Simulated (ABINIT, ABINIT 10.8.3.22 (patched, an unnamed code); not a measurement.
# NaH (Fm-3m): G0W0 with ABINIT, start to end

Wanted: ground state, empty states, screening and self-energy for NaH (Fm-3m).

Method: PBE and many-body steps on it, plane waves, in ABINIT 10.8.3.22 (patched build).

Most raw output is cut from this account.

### 1. Set-up

The structure is cubic, space group Fm-3m (No. 225). Conventional cell: a = 4.773 Å, b = 4.773 Å, c = 4.773 Å, α = 90.00°, β = 90.00°, γ = 90.00°. Na has 6 H at 2.39 Å nearest. Nearest to H lie 6 Na at 2.39 Å. Farther neighbours are not listed.

Structure file:

```cif
data_structure
_symmetry_space_group_name_H-M 'P 1'
_symmetry_Int_Tables_number 1
_cell_length_a 3.3749
_cell_length_b 3.3749
_cell_length_c 3.3749
_cell_angle_alpha 60.000
_cell_angle_beta 60.000
_cell_angle_gamma 60.000
_cell_volume 27.18
loop_
_atom_site_label
_atom_site_type_symbol
_atom_site_fract_x
_atom_site_fract_y
_atom_site_fract_z
_atom_site_occupancy
Na1 Na 0.00000 0.00000 0.00000 1
H2 H 0.50000 0.50000 0.50000 1
```

The cell and positions are those that the Materials Project relaxed with its own functionals (PBE, PBE+U or r2SCAN), kept fixed.

### 2. Ground state

This step: ABINIT 10.8.3.22 (patched build); DFT, PBE, plane waves, norm-conserving pseudopotentials.

The ground-state density comes first.

Contents of run.abi:

```
acell 3*1.0 Angstrom
rprim 
  -0.000000000000 2.386421665200 2.386421665200
  2.386421665200 -0.000000000000 2.386421665200
  2.386421665200 2.386421665200 -0.000000000000
ntypat 2
znucl 11 1
natom 2
typat 1 2
xred 
  0.000000000000 0.000000000000 0.000000000000
  0.500000000000 0.500000000000 0.500000000000
pp_dirpath "pseudos"
pseudos "Na.upf, H.upf"
ecut 38
ngkpt 8 8 8
nshiftk 1
shiftk 0 0 0
kptopt 1
chksymbreak 0
nband 10
occopt 1
tolvrs 1e-10
nstep 60
prtwf 0
optforces 0
optstress 0
indata_prefix "in"
outdata_prefix "out"
tmpdata_prefix "tmp"
```

Command:

```console
> abinit run.abi > log
```

It took 11 s on 1 MPI rank of Arm Neoverse V2, shared host; peak memory 0.07 GiB.

This step gave:

```yaml
total_energy: -1260.1953 eV
gap: 3.829 eV
k_of_the_valence_top: -0.25, 0.5, 0.25
k_of_the_conduction_bottom: 0.5, 0, 0
least_direct_gap: 4.708 eV
```

The gap is indirect, with the least direct gap 0.88 eV higher.

### 3. Bands along the symmetry lines

Levels along a band path, at the cheap level, show where the edges lie and whether the meshes to come will hold them.

Contents of run.abi:

```
acell 3*1.0 Angstrom
rprim 
  -0.000000000000 2.386421665200 2.386421665200
  2.386421665200 -0.000000000000 2.386421665200
  2.386421665200 2.386421665200 -0.000000000000
ntypat 2
znucl 11 1
natom 2
typat 1 2
xred 
  0.000000000000 0.000000000000 0.000000000000
  0.500000000000 0.500000000000 0.500000000000
pp_dirpath "pseudos"
pseudos "Na.upf, H.upf"
ecut 38
iscf -2
irdden 1
kptopt 0
nkpt 50
kpt 
  0.00000000 0.00000000 0.00000000
  0.06250000 0.00000000 0.06250000
  0.12500000 0.00000000 0.12500000
  0.18750000 0.00000000 0.18750000
  0.25000000 0.00000000 0.25000000
  0.31250000 0.00000000 0.31250000
  0.37500000 0.00000000 0.37500000
  0.43750000 0.00000000 0.43750000
  0.50000000 0.00000000 0.50000000
  0.51562500 0.03125000 0.51562500
  0.53125000 0.06250000 0.53125000
  0.54687500 0.09375000 0.54687500
  0.56250000 0.12500000 0.56250000
  0.57812500 0.15625000 0.57812500
  0.59375000 0.18750000 0.59375000
  0.60937500 0.21875000 0.60937500
  0.62500000 0.25000000 0.62500000
  0.37500000 0.37500000 0.75000000
  0.32812500 0.32812500 0.65625000
  0.28125000 0.28125000 0.56250000
  0.23437500 0.23437500 0.46875000
  0.18750000 0.18750000 0.37500000
  0.14062500 0.14062500 0.28125000
  0.09375000 0.09375000 0.18750000
  0.04687500 0.04687500 0.09375000
  0.00000000 0.00000000 0.00000000
  0.06250000 0.06250000 0.06250000
  0.12500000 0.12500000 0.12500000
  0.18750000 0.18750000 0.18750000
  0.25000000 0.25000000 0.25000000
  0.31250000 0.31250000 0.31250000
  0.37500000 0.37500000 0.37500000
  0.43750000 0.43750000 0.43750000
  0.50000000 0.50000000 0.50000000
  0.50000000 0.46875000 0.53125000
  0.50000000 0.43750000 0.56250000
  0.50000000 0.40625000 0.59375000
  0.50000000 0.37500000 0.62500000
  0.50000000 0.34375000 0.65625000
  0.50000000 0.31250000 0.68750000
  0.50000000 0.28125000 0.71875000
  0.50000000 0.25000000 0.75000000
  0.50000000 0.21875000 0.71875000
  0.50000000 0.18750000 0.68750000
  0.50000000 0.15625000 0.65625000
  0.50000000 0.12500000 0.62500000
  0.50000000 0.09375000 0.59375000
  0.50000000 0.06250000 0.56250000
  0.50000000 0.03125000 0.53125000
  0.50000000 0.00000000 0.50000000
istwfk *1
nband 12
nbdbuf 2
tolwfr 1e-08
nstep 40
prtwf 0
prtvol 0
indata_prefix "in"
outdata_prefix "out"
tmpdata_prefix "tmp"
```

Command:

```console
> abinit run.abi > log
```

It took 8.4 s on 1 MPI rank; peak memory 0.08 GiB.

This step gave:

- gap: 3.829 eV
- k of the valence top: 0.5, 0.25, 0.75
- k of the conduction bottom: 0.5, 0.5, 0.5
- least direct gap: 4.708 eV

The gap is 3.829 eV, as in the run before at this level.

The electronic bands at the labelled points (eV, zero at the top of the highest filled band; v1 is the highest filled band, c1 the lowest empty one):

```csv
point,v4,v3,v2,v1,c1,c2,c3,c4
Γ,-22.08,-22.08,-22.08,-3.72,10.75,15.95,15.95,15.95
halfway,-22.12,-22.09,-22.09,-2.34,7.67,11.84,12.22,12.22
X,-22.17,-22.11,-22.11,-0.18,4.71,10.21,10.91,10.91
halfway,-22.16,-22.12,-22.11,-0.14,4.89,8.29,11.06,11.50
U,-22.15,-22.13,-22.10,-0.12,5.42,6.49,11.51,12.12
jump to K,-22.15,-22.13,-22.10,-0.12,5.42,6.49,11.51,12.12
halfway,-22.14,-22.10,-22.08,-2.18,7.15,9.23,14.37,14.60
Γ,-22.08,-22.08,-22.08,-3.72,10.75,15.95,15.95,15.95
halfway,-22.13,-22.08,-22.08,-2.66,7.41,11.80,14.30,14.30
L,-22.18,-22.09,-22.09,-0.88,3.83,11.04,13.66,13.66
halfway,-22.16,-22.11,-22.10,-0.50,4.63,7.97,11.28,15.29
W,-22.14,-22.14,-22.11,0.00,6.13,6.13,8.60,16.82
halfway,-22.16,-22.12,-22.11,-0.09,5.06,7.94,9.37,13.98
X,-22.17,-22.11,-22.11,-0.18,4.71,10.21,10.91,10.91
```

### 4. Empty states on the mesh, 4×4×4 mesh, 94 bands

The sums over transitions need many empty states on a uniform mesh; this step solves for them.

Contents of run.abi:

```
acell 3*1.0 Angstrom
rprim 
  -0.000000000000 2.386421665200 2.386421665200
  2.386421665200 -0.000000000000 2.386421665200
  2.386421665200 2.386421665200 -0.000000000000
ntypat 2
znucl 11 1
natom 2
typat 1 2
xred 
  0.000000000000 0.000000000000 0.000000000000
  0.500000000000 0.500000000000 0.500000000000
pp_dirpath "pseudos"
pseudos "Na.upf, H.upf"
ecut 38
ngkpt 4 4 4
nshiftk 1
shiftk 0 0 0
kptopt 1
chksymbreak 0
iscf -2
irdden 1
istwfk *1
nband 94
nbdbuf 8
tolwfr 1e-09
nstep 60
prtvol 0
indata_prefix "in"
outdata_prefix "out"
tmpdata_prefix "tmp"
```

Command:

```console
> abinit run.abi > log
```

Run time: 22 s. Hardware: 1 MPI rank; peak memory 0.08 GiB.

Numbers from this step:

```
gap                                                           : 3.829 eV
k of the valence top                                          : -0.25, 0.5, 0.25
k of the conduction bottom                                    : 0.5, 0, 0
least direct gap                                              : 4.708 eV
k points computed                                             : 8
lowest point of the top converged band, above the valence top : 110.5533 eV
```

On this mesh the gap is 3.829 eV.

### 5. Screening, 4×4×4 mesh, 86 bands, screening to 217.7 eV

The RPA dielectric matrix is built and inverted for each q.

This step: RPA screening on PBE, plane waves, norm-conserving pseudopotentials.

Edit run.abi of step 4 so:

```diff
@@ -20,10 +20,11 @@
 chksymbreak 0
-iscf -2
-irdden 1
 istwfk *1
-nband 94
-nbdbuf 8
-tolwfr 1e-09
-nstep 60
-prtvol 0
+occopt 1
+irdwfk 1
+optdriver 3
+nband 86
+ecuteps 8
+inclvkb 2
+awtr 1
+symchi 1
 indata_prefix "in"
```

Command:

```console
> abinit run.abi > log
```

Elapsed: 16 s, on 1 MPI rank; peak memory 0.25 GiB.

This step gave:

* ε∞ with local fields, on this mesh, along the program's q direction: 2.892
* the same without local fields: 3.200
* plasma frequency: 22.52 eV
* plane waves in the screening matrix: 181

Local fields lower ε∞ by 10 %. On a Γ-centred mesh this coarse the value itself is usually too large, while a short band sum pulls it down.

### 6. Self-energy, 4×4×4 mesh, 86 bands, screening to 217.7 eV

The self-energy is evaluated for the states that the input lists, and the levels follow from it, in one-shot runs by the linearised quasiparticle equation.

This step: G0W0 on PBE, plane waves, norm-conserving pseudopotentials.

Edit run.abi of step 5 so:

```diff
@@ -23,8 +23,19 @@
 irdwfk 1
-optdriver 3
+optdriver 4
 nband 86
+gwcalctyp 0
+ecutsigx 38
+symsigma 1
+nkptgw 3
+kptgw 
+  -0.2500000000 0.5000000000 0.2500000000
+  0.5000000000 0.0000000000 0.0000000000
+  0.0000000000 0.0000000000 0.0000000000
+bdgw 
+  4 7
+  3 7
+  2 9
 ecuteps 8
-inclvkb 2
-awtr 1
-symchi 1
+irdscr 1
+ppmodel 1
 indata_prefix "in"
```

Command:

```console
> abinit run.abi > log
```

Wall time 23 s (1 MPI rank); peak memory 0.27 GiB.

This step gave:

```
G0W0 gap on the points computed              : 6.086 eV
starting gap on the mesh                     : 3.829 eV
k of the valence top                         : -0.25, 0.5, 0.25
k of the conduction bottom                   : 0.5, 0, 0
Z at the valence top                         : 0.763
Z at the conduction bottom                   : 0.831
least direct G0W0 gap on the computed points : 7.006 eV
```

The gap on the mesh goes from 3.83 eV to 6.09 eV, a correction of +2.26 eV.

Limits: finite bands, cutoff and mesh; coarse k mesh. v1 is the top filled band, c1 the lowest empty one. Levels before and after the correction, in eV, zero at the valence-band top of each column:

```csv
,conduction bottom,valence top
Kohn-Sham,3.83,0.00
G0W0,6.09,0.00
```

```csv
,level,energy (eV)
Kohn-Sham,(-0.25 0.5 0.25) v2,-22.113
Kohn-Sham,(-0.25 0.5 0.25) v1,0.000
Kohn-Sham,(-0.25 0.5 0.25) c1-c2,6.132
Kohn-Sham,(0.5 0 0) v3-v2,-22.087
Kohn-Sham,(0.5 0 0) v1,-0.879
Kohn-Sham,(0.5 0 0) c1,3.829
Kohn-Sham,(0.5 0 0) c2,11.040
G0W0,(-0.25 0.5 0.25) v2,-25.694
G0W0,(-0.25 0.5 0.25) v1,0.000
G0W0,(-0.25 0.5 0.25) c1-c2,8.508
G0W0,(0.5 0 0) v3-v2,-25.583
G0W0,(0.5 0 0) v1,-0.920
G0W0,(0.5 0 0) c1,6.086
G0W0,(0.5 0 0) c2,13.289
```

### 7. Where the time went

Times are wall times on 1 MPI rank of Arm Neoverse V2, shared host, good to a factor of about two.

```csv
step,time,share,memory (GiB)
ground state,11 s,13 %,0.07
bands along the symmetry lines,8.4 s,10 %,0.08
empty states on the mesh,22 s,27 %,0.08
screening,16 s,20 %,0.25
self-energy,23 s,29 %,0.27
```

### 8. Summary of results

```
PBE gap              : 3.83 eV, indirect
G0W0 gap on the mesh : 6.09 eV
GW settings          : 4×4×4 mesh, 86 bands, screening to 217.7 eV, Godby-Needs plasmon pole
known limits         : not at the basis limit; coarse k mesh
```

What this shows: G0W0 moves the gap on the mesh from 3.83 eV to 6.09 eV (+2.26 eV), with Z of 0.76 and 0.83 at the edges. Local fields lower the RPA ε∞ on this mesh from 3.20 to 2.89; a Γ-centred mesh this coarse tends to raise both, most where the direct gap is narrow, while a short band sum lowers them. Only 3 of the mesh's irreducible points were corrected, so a valley elsewhere could overtake. Bands and cutoff are finite, so the gap is not at the basis limit. The miss can reach some tenths of an eV and take either sign; the mesh is an error of its own. In the G0W0 run levels were corrected at 3 k points alone, so a gap called «on the mesh» is the least over those, and an edge elsewhere would be missed. The 4×4×4 mesh is coarse for this cell, which bears on the long-range parts of exchange and screening.

[Paths, hosts, dates, memory and timing lines, banners, echoed tables and standing remarks are left out of the program output.]

[Logs are printed without paths, hosts, clocks, repeated set-up lines and the standing remarks that a program may print on its own settings, such as how far it seeks lower states.]

[Runs of the session that timed out or met a known fault of the program may be left out.]

[Hosts, paths, dates, database ids (printed as entryN), source tags and the programs' standing remarks are cut or masked in the printed files.]

[G0W0 gaps are taken among the corrected bands and points alone; a level outside them can change the order at an edge.]

[Where the unnamed code stands beside ABINIT at settings called matched, ABINIT's density can come from a denser mesh and the files from another edition; pairs whose starting gaps differed by over 0.03 eV were left out, so agreement reads better than it is.]
